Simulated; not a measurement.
# Monolayer T-GeI2, strain -4 %: surface electronic structure, part 2 of 2

Wanted: the bands by layer, the work function or ionisation potential, and valence spectra of monolayer T-GeI2, strain -4 %. Spin–orbit coupling is left out of the bands unless a step names it.

DFT, PBEsol, plane-wave PAW, scalar-relativistic; PAW set soft_1.

So far, gap on the k-mesh (eV): step 2 (relaxing the atoms) 2.36.

**3. Bands by layer (continued)**

A(k,E), middle over k along the path and E. Zero: valence-band maximum.

Ten even steps from '_' (0.00 eV⁻¹) to '@' (1.38 eV⁻¹), each cell a mean:
```
..::::----::::::....____________..::::::::::::::......::::..
++++==----======::----......::==++++++************##**++++++
--==========++**##%%%%@@@@@@%%++----------------------==----
______......____....::::--::::--::....______________________
____________________________________________________________
____________________________________________________________
____________________________________________________________
____________________________________________________________
__________..........................________________________
__........____________..::..________....______________....__
..________________....::--::..________..::............____..
______________..____....__..::::..________........__________
......____________....______......::::::....................
________........::::..______..::....__..::::::::..__________
______....__..::::______________......______......::..______
__......::::--..__________________....__......::::::--::..__
==------::..________________________....______________::--==
::::....______________________________......________....::::
__________________________________________............______
____________________________________________________________
____________________________________________________________
____________________________________________________________
```
Columns: k along the path (Å⁻¹) from 0 to 2.50; rows upwards: E (eV) from -6.54 to 3.79.

Peaks of A(k,E) at the labelled points: for each region the eleven nearest the zero at most, each over 6 % of that point's highest, and the highest may be left out; weight and spread sum the levels within three half widths or 0.3 eV, so near peaks share levels. Peaks of the spectral function, the first 40 of 52 rows:

```tsv
point	weight on	E (eV)	A (1/eV)	weight near the peak	rms spread of levels (eV)
K	total	-4.12	5.597	3	0.06
K	total	-2.22	4.311	2	0
K	total	-0.92	2.196	1	0
K	total	2.96	4.327	2	0
K	total	3.76	2.268	1	0
K	top	-4.12	1.479	0.802	0.062
K	top	-2.22	1.411	0.655	0
K	top	-0.92	0.806	0.369	0
K	top	2.96	0.918	0.423	0
K	top	3.76	0.533	0.236	0
K	middle	-4.16	1.039	0.512	0.039
K	middle	-2.22	0.411	0.188	0
K	middle	-0.92	0.338	0.155	0
K	middle	2.96	1.638	0.767	0
K	middle	3.74	0.358	0.142	0
Γ	total	-2.68	2.209	1	0
Γ	total	-1.14	5.633	4	0.123
Γ	total	-0.94	5.765	5	0.228
Γ	total	-0.56	2.997	3	0.178
Γ	total	2.3	2.758	3	0.18
Γ	total	2.66	4.577	3	0.18
Γ	top	-2.68	0.647	0.292	0
Γ	top	-1.14	1.778	1.323	0.122
Γ	top	-0.94	1.943	1.542	0.206
Γ	top	2.3	0.457	0.435	0.186
Γ	top	2.66	0.62	0.435	0.186
Γ	middle	-2.68	0.193	0.086	0
Γ	middle	-1.16	0.612	0.348	0.111
Γ	middle	-0.54	0.485	0.299	0.179
Γ	middle	2.66	2.088	1.123	0.133
M	total	-4.9	2.166	1	0
M	total	-3.38	2.285	1	0
M	total	-2.6	2.744	2	0.144
M	total	-2.34	2.752	2	0.144
M	total	-1.42	4.334	2	0.011
M	total	2.6	2.638	2	0.162
M	total	2.92	2.85	3	0.278
M	total	3.26	2.61	2	0.178
M	top	-4.9	0.589	0.272	0
M	top	-3.38	0.605	0.263	0
```

The DOS has structure finer than the step of the table below, so its rows give means over 1 eV, whole bins alone (the curve runs from -26.3 to 6.29 eV). Peaks (eV: height): total -24.4: 43.2, -12.3: 6.49, 2.7: 6.06; I 5p -3.3: 2.77, -2.2: 4.46, -1.3: 2.97, 3.2: 1.80; I 5s -12.3: 6.07; Ge 4p -3.6: 1.02, 2.7: 3.88; Ge 4s -8.0: 2.38, -0.9: 0.415.

DOS against E, zero at the valence-band maximum; means over each step; values in states/eV/cell:

```tsv
E (eV)	total	I 5p	I 5s	Ge 4p	Ge 4s	Ge 3d
-25	2.60	0.00104	3.8e-4	6.5e-5	2.6e-6	2.60
-24	7.40	0.00278	9.7e-4	1.9e-4	7.4e-6	7.39
-23	0	0	0	0	0	0
-22	0	0	0	0	0	0
-21	0	0	0	0	0	0
-20	0	0	0	0	0	0
-19	0	0	0	0	0	0
-18	0	0	0	0	0	0
-17	0	0	0	0	0	0
-16	0	0	0	0	0	0
-15	0	0	0	0	0	0
-14	0.125	0.00279	0.0967	0.00269	0.0226	0
-13	1.94	0.0289	1.62	0.172	0.119	3.1e-4
-12	1.93	0.00695	1.79	0.113	0.0187	0.00111
-11	0	0	0	0	0	0
-10	0	0	0	0	0	0
-9	0	0	0	0	0	0
-8	1.57	0.345	0.126	8.5e-4	1.10	9.5e-5
-7	0.426	0.100	0.0764	6.8e-4	0.247	0
-6	0	0	0	0	0	0
-5	0.634	0.399	0.0102	0.221	1.6e-4	0
-4	1.87	1.24	0.0378	0.572	0.00989	2.8e-4
-3	2.75	2.05	0.0434	0.606	0.0274	4.4e-4
-2	3.59	3.27	0.0143	0.227	0.0476	0.00221
-1	2.46	2.11	0.00505	0.0713	0.248	9.0e-4
0	0.694	0.529	0.00169	0.0111	0.144	4.7e-5
1	0	0	0	0	0	0
2	0.270	0.0554	0.0128	0.184	3.4e-4	0
3	4.97	1.46	0.128	2.99	0.00289	0
4	0.953	0.242	0.0167	0.437	9.2e-5	0
5	1.76	0.0108	6.8e-4	0.0145	4.5e-4	0
```

Sums over each group's atoms; a table of it gives point samples, which can step over narrow peaks. Table of DOS of the group by E, zero at the valence-band maximum; values in states/eV:

```tsv
E (eV)	layer 1: I 5p	layer 3: I 5p	layer 2: Ge 4p	layer 2: Ge 4s	layer 1: I 5s	layer 3: I 5s	layer 2: Ge 3d
-25	0	0	0	0	0	0	8.3e-4
-24	4.1e-6	4.1e-6	0	0	0	0	0.0248
-23	0	0	0	0	0	0	0
-22	0	0	0	0	0	0	0
-21	0	0	0	0	0	0	0
-20	0	0	0	0	0	0	0
-19	0	0	0	0	0	0	0
-18	0	0	0	0	0	0	0
-17	0	0	0	0	0	0	0
-16	0	0	0	0	0	0	0
-15	0	0	0	0	0	0	0
-14	3.0e-5	3.0e-5	2.4e-5	5.9e-4	0.00118	0.00118	0
-13	0.0148	0.0148	0.129	0.120	0.574	0.574	9.9e-5
-12	4.1e-4	4.1e-4	0.0151	0.00277	0.181	0.181	2.8e-4
-11	0	0	0	0	0	0	0
-10	0	0	0	0	0	0	0
-9	0	0	0	0	0	0	0
-8	0.283	0.283	6.9e-4	1.83	0.0580	0.0580	1.9e-4
-7	2.9e-4	2.9e-4	0	0.00126	2.2e-4	2.2e-4	0
-6	0	0	0	0	0	0	0
-5	0.105	0.105	0.121	2.4e-5	0.00263	0.00263	0
-4	0.483	0.483	0.459	0.00816	0.0163	0.0163	2.7e-4
-3	0.627	0.627	0.412	0.0260	0.0111	0.0111	2.6e-4
-2	1.64	1.64	0.204	0.0352	0.00866	0.00866	0.00237
-1	1.09	1.09	0.0577	0.300	0.00204	0.00204	8.7e-4
0	0.378	0.378	0.0107	0.209	0.00138	0.00138	4.2e-5
1	0	0	0	0	0	0	0
2	6.5e-4	6.5e-4	0.00693	5.6e-6	5.0e-4	5.0e-4	0
3	0.832	0.832	3.18	0.00228	0.0618	0.0618	0
4	0.0197	0.0197	0.0701	1.7e-5	5.9e-4	5.9e-4	0
5	0.00466	0.00466	0.0141	5.0e-4	3.7e-4	3.7e-4	0
6	0.00575	0.00575	0.0262	3.3e-4	6.6e-4	6.6e-4	0
```

Simulated valence spectra by photon energy, shown to 13 eV, since a deeper line would dwarf them at some energies; the 100 % can be that line's tail at the edge; this run's widths, added to any smearing of the DOS itself: Gaussian 0.3 eV, Lorentzian 0.05 eV plus 0.03 an eV of depth. Intensity against binding energy, zero at the valence-band maximum; values in % of the maximum within 13 eV:

```tsv
binding energy (eV)	21.2 eV	40.8 eV	250 eV	1486.7 eV	9251.7 eV
-1	0.575	0.641	1.60	0.799	0.434
0	17.8	19.4	19.3	21.8	13.7
1	57.3	59.7	52.0	62.7	38.0
2	82.9	82.8	66.5	82.4	48.0
3	47.0	46.2	41.9	48.6	27.1
4	31.5	30.7	30.1	33.2	18.1
5	9.98	9.78	11.1	10.9	5.85
6	0.966	1.27	3.64	2.02	1.28
7	1.99	3.96	9.95	7.98	6.19
8	9.56	21.0	44.9	41.8	32.0
9	0.537	1.25	5.33	2.84	2.12
10	0.211	0.743	5.05	2.21	1.79
11	0.128	1.14	7.64	4.31	4.08
12	-	9.51	46.2	41.5	44.2
```

Maxima picked by a test of local sharpness, so broad peaks and shoulders can be missing; peaks within 0.45 eV of a curve's cut are left out. Valence peaks, by row:

```tsv
photon energy (eV)	binding energy (eV)	height (% of the maximum within 13 eV)	main shell	its share (%)
21.2	7.837	10.44	I 5p	99.37
21.2	4.387	30.93	I 5p	84.4
21.2	3.437	62.61	I 5p	88.11
21.2	2.237	100	I 5p	97.2
21.2	1.337	66	I 5p	98.17
40.8	24.44	135	Ge 3d	99.92
40.8	12.44	21.64	I 5s	86.7
40.8	7.837	23	Ge 4s	49.74
40.8	4.387	29.97	I 5p	86.9
40.8	3.387	61.36	I 5p	89.95
40.8	2.237	100	I 5p	96.98
40.8	1.337	66.69	I 5p	96.93
250	24.44	3841	Ge 3d	100
250	12.44	100	I 5s	89.33
250	7.837	49.39	Ge 4s	68.97
250	4.437	29.54	I 5p	64.47
250	3.437	56.56	I 5p	71.31
250	2.287	81.01	I 5p	87.32
250	1.287	54.89	I 5p	86.06
1487	24.44	437.9	Ge 3d	99.96
1487	12.44	93.84	I 5s	94.43
1487	7.837	46.3	Ge 4s	66.54
1487	4.437	32.41	I 5p	77.44
1487	3.437	65.33	I 5p	81.36
1487	2.237	100	I 5p	93.64
1487	1.287	67.43	I 5p	92.32
9252	24.44	13.8	Ge 3d	98.91
9252	12.44	100	I 5s	97.93
9252	7.837	35.89	Ge 4s	67.62
9252	3.437	36.34	I 5p	86.18
9252	2.237	58.27	I 5p	94.69
9252	1.287	39.87	I 5p	91.98
```

From the valence-band maximum. Planar mean, electrostatic potential against z:

z (Å), planar mean, electrostatic potential (eV) and a bar from the least value:
```
      0.0       5.25 ##############################
      0.5       5.25 ##############################
      1.0       5.25 ##############################
      1.5       5.25 ##############################
      2.0       5.25 ##############################
      2.5       5.25 ##############################
      3.0       5.25 ##############################
      3.5       5.25 ##############################
      4.0       5.25 ##############################
      4.5       5.24 ##############################
      5.0       5.20 ##############################
      5.5       5.03 #############################
      6.0       4.26 ###########################
      6.5       0.50 #################
      7.0      -5.16 ##
      7.5      -5.78 
      8.0      -4.51 ###
      8.5      -1.78 ###########
      9.0      -3.21 #######
      9.5      -3.01 ########
     10.0      -1.51 ############
     10.5      -5.27 #
     11.0      -5.69 
     11.5      -4.66 ###
     12.0       1.84 #####################
     12.5       4.53 ############################
     13.0       5.09 ##############################
     13.5       5.22 ##############################
     14.0       5.24 ##############################
     14.5       5.25 ##############################
     15.0       5.25 ##############################
     15.5       5.25 ##############################
     16.0       5.25 ##############################
     16.5       5.25 ##############################
     17.0       5.25 ##############################
     17.5       5.25 ##############################
     18.0       5.25 ##############################
```

Shapes are the site's partial DOS without matrix elements, which overweights lines from ligand s bands. Table of intensity by emission energy less the core level's binding energy, zero at the valence-band maximum; read off at these points; values in % of the unpolarised maximum:

```tsv
emission energy less the core level's binding energy (eV)	Ge K-beta valence	Ge K-beta valence, E along x	Ge K-beta valence, E along y	Ge K-beta valence, E along z	Ge L3-N1
-26.0	0.482	0.473	0.473	0.499	0.143
-25.0	0.546	0.537	0.537	0.563	0.161
-24.0	0.616	0.605	0.605	0.637	0.183
-23.0	0.694	0.678	0.678	0.725	0.210
-22.0	0.796	0.776	0.776	0.837	0.243
-21.0	0.932	0.906	0.906	0.984	0.287
-20.0	1.11	1.08	1.08	1.18	0.344
-19.0	1.37	1.33	1.33	1.45	0.423
-18.0	1.74	1.69	1.69	1.86	0.539
-17.0	2.34	2.26	2.26	2.50	0.724
-16.0	3.40	3.29	3.29	3.63	1.07
-15.0	5.62	5.45	5.45	5.95	1.91
-14.0	11.0	10.7	10.7	11.6	5.33
-13.0	20.7	19.4	19.4	23.4	10.5
-12.6	22.5	20.7	20.7	26.1	9.15
-12.0	19.2	17.6	17.6	22.3	5.83
-11.0	10.5	9.82	9.82	12.0	4.40
-10.0	7.43	7.05	7.05	8.20	7.25
-9.0	7.31	7.02	7.02	7.89	21.1
-8.0	9.20	8.88	8.88	9.85	93.4
-7.0	14.0	13.4	13.4	15.2	43.4
-6.0	26.2	24.7	24.7	29.3	10.8
-5.0	57.8	54.1	54.1	65.2	5.16
-4.0	93.3	91.6	91.6	96.8	4.63
-3.5	99.9	99.7	99.7	100	5.50
-3.4	99.9	99.8	99.8	99.9	5.70
-3.0	94.9	95.7	95.7	93.2	6.68
-2.0	63.2	67.1	67.1	55.3	10.2
-1.0	34.0	38.0	38.0	26.1	26.4
0.0	17.4	19.4	19.4	13.4	19.2
1.0	9.58	10.4	10.4	7.95	3.80
```

Shapes are the site's partial DOS without matrix elements, which overweights lines from ligand s bands. Emission peaks, by row:

```tsv
line	energy (eV)	height (%)
Ge K-beta valence	-12.59	22.56
Ge K-beta valence	-3.487	100
Ge K-beta valence, E along x	-12.59	20.76
Ge K-beta valence, E along x	-3.437	99.9
Ge K-beta valence, E along y	-12.59	20.76
Ge K-beta valence, E along y	-3.437	99.9
Ge K-beta valence, E along z	-12.54	26.17
Ge K-beta valence, E along z	-3.537	100.5
Ge L3-N1	-13.09	10.62
Ge L3-N1	-7.787	100
Ge L3-N1	-0.6875	29.51
```

The broadened DOS, unweighted empty DOS by E, zero at the valence-band maximum; read off at these points:

E (eV), broadened DOS, unweighted empty DOS (states/eV/cell) and a bar:
```
    -0.96       0.00 
    -0.66       0.00 
    -0.36       0.00 
    -0.06       0.00 
     0.04       0.00 
     0.34       0.00 
     0.64       0.00 
     0.94       0.00 
     1.24       0.00 
     1.54       0.00 
     1.84       0.02 
     2.14       0.38 ##
     2.54       3.19 ##################
     2.84       5.11 #############################
     2.94       5.26 ##############################
     3.14       5.07 #############################
     3.44       3.74 #####################
     3.74       1.71 ##########
     4.04       0.48 ###
     4.34       0.59 ###
     4.74       1.28 #######
     5.04       1.99 ###########
     5.24       2.15 ############
     5.34       2.06 ############
     5.64       1.84 ##########
```

Recipe: projected DOS times atomic cross section and asymmetry factor (unpolarised light, 60° from the beam), occupied states only, Fermi edge at 77 K, a Lorentzian width of 0.05 eV growing by 0.03 eV per eV of binding energy, and a resolution of 0.3 eV. Each atom is damped by exp[−depth/(λ cos θ)], θ = 45° from the normal, λ from the universal curve. Curves are cut 10 eV under the photon energy, above any shell that the free atom's threshold puts out of reach, or at the lower edge of the window: 11.2 eV at 21.2 eV, 26.3 eV at 40.8 eV, 26.3 eV at 250 eV, 26.3 eV at 1486.7 eV and 26.3 eV at 9251.7 eV. Matrix elements of the solid and inelastic losses aren't modelled, nor non-dipole terms, which matter above 3 keV.

Share of each shell in the spectrum's area (%), by photon energy:

```tsv
shell	21.2 eV	40.8 eV	250 eV	1486.7 eV	9251.7 eV
I 5s	0.0	5.2	2.2	11.8	39.2
I 5p	94.0	51.9	3.4	24.2	42.8
Ge 4s	0.0	3.6	1.0	4.7	11.2
Ge 4p	6.0	2.8	0.5	2.3	1.5
Ge 3d	0.0	36.4	92.9	57.0	5.3
```

Cross sections used, in Mb an electron:

```tsv
shell	21.2 eV	40.8 eV	250 eV	1486.7 eV	9251.7 eV
I 5s	-	0.050	0.016	9.6e-4	2.8e-5
I 5p	1.9	0.19	0.0097	7.5e-4	1.2e-5
Ge 4s	0.0022	0.078	0.014	7.4e-4	1.6e-5
Ge 4p	0.73	0.064	0.0078	3.6e-4	2.3e-6
Ge 3d	-	0.17	0.29	0.0019	1.7e-6
```

Regions along c: top from 10.6 to 15.0 Å, middle from 8.6 to 9.8 Å.

States with weight above 0.08 nearest the zero at K of the zone, within the window kept, -4.9 to 3.8 eV (levels that the program groups as degenerate share a row):

```tsv
E (eV)	weight, total	weight, top	weight, middle
-4.15	2.00	0.49	0.46
-4.03	1.00	0.31	0.05
-2.21	2.00	0.66	0.19
-0.92	1.00	0.37	0.15
2.96	2.00	0.42	0.77
3.75	1.00	0.24	0.14
```

States with weight above 0.08 nearest the zero at Γ of the zone, within the window kept, -4.9 to 3.8 eV (levels that the program groups as degenerate share a row):

```tsv
E (eV)	weight, total	weight, top	weight, middle
-2.67	1.00	0.29	0.09
-1.16	2.00	0.61	0.25
-0.91	2.00	0.71	0.10
-0.54	1.00	0.22	0.20
2.29	1.00	0.17	0.16
2.67	2.00	0.26	0.96
```

States with weight above 0.08 nearest the zero at M of the zone, within the window kept, -4.9 to 3.8 eV (levels that the program groups as degenerate share a row):

```tsv
E (eV)	weight, total	weight, top	weight, middle
-4.89	1.00	0.27	0.15
-3.39	1.00	0.26	0.21
-2.62	1.00	0.25	0.19
-2.33	1.00	0.35	0.10
-1.43	1.00	0.38	0.02
-1.40	1.00	0.27	0.18
2.59	1.00	0.22	0.13
2.92	1.00	0.24	0.31
3.27	1.00	0.20	0.47
```

The largest force component on a free atom is 0.055 eV/Å, a little over the usual target of 0.03 eV/Å.

**4. Summary of results**

```yaml
ionisation_potential: 5.25 eV
electron_affinity_kohn_sham: 2.96 eV
```

What this shows: The valence top of monolayer T-GeI2, strain -4 % lies 5.25 eV below the vacuum and the lowest empty level 2.96 eV. The gap on the path is indirect, from a point between K and Γ to Γ. At 21.2 eV the valence spectrum has its highest listed peaks within 10.8 eV at 1.3 eV (I 5p), 2.2 eV (I 5p), 3.4 eV (I 5p) and 4.4 eV (I 5p). At 1486.7 eV the valence spectrum has its highest listed peaks within 13 eV at 1.3 eV (I 5p), 2.2 eV (I 5p), 3.4 eV (I 5p), 7.8 eV (Ge 4s) and 12.4 eV (I 5s), and the deeper Ge 3d line at 24.4 eV is higher still (without the spin–orbit splitting that a measurement shows). The shell named is the one with most of the intensity, cross sections included, not always the one with most states there. In the main run, from 1486.7 eV towards hard X-rays the I 5s share grows by 27 points, as its cross section falls more slowly with photon energy than those of the shells it gains on. The strain counts from the parent's lattice, not from this functional's own. Semilocal functionals put filled localised shells such as Ge 3d too near the top of the filled states. Spin–orbit coupling is left out, which matters for the heavy atoms here. The affinity uses the Kohn–Sham gap, which is too small, so the true affinity is lower and the true ionisation potential usually higher.

What the underlying runs cost (GeI2, 3 atoms, cutoff 420 eV), all on 4 threads of Arm Neoverse V1, shared host:

| run | level | k-mesh | wall time |
| --- | --- | --- | --- |
| relaxation of atoms | PBEsol+D3(BJ) | 6×6×1 | 3.9 s |
| SCF, states at listed k-points and DOS | PBEsol | 12×12×1 | 6.3 s |

[Logs are printed without paths, hosts, clocks, repeated set-up lines and the standing remarks that a program may print on its own settings, such as how far it seeks lower states.]

[Hosts, paths, dates, database ids (printed as entryN), source tags and the programs' standing remarks are cut or masked in the printed files.]

[Maps of the electrostatic potential energy from the program leave out the sawtooth potential of an applied field or a dipole correction, so their vacuum need not be flat; work functions include it.]
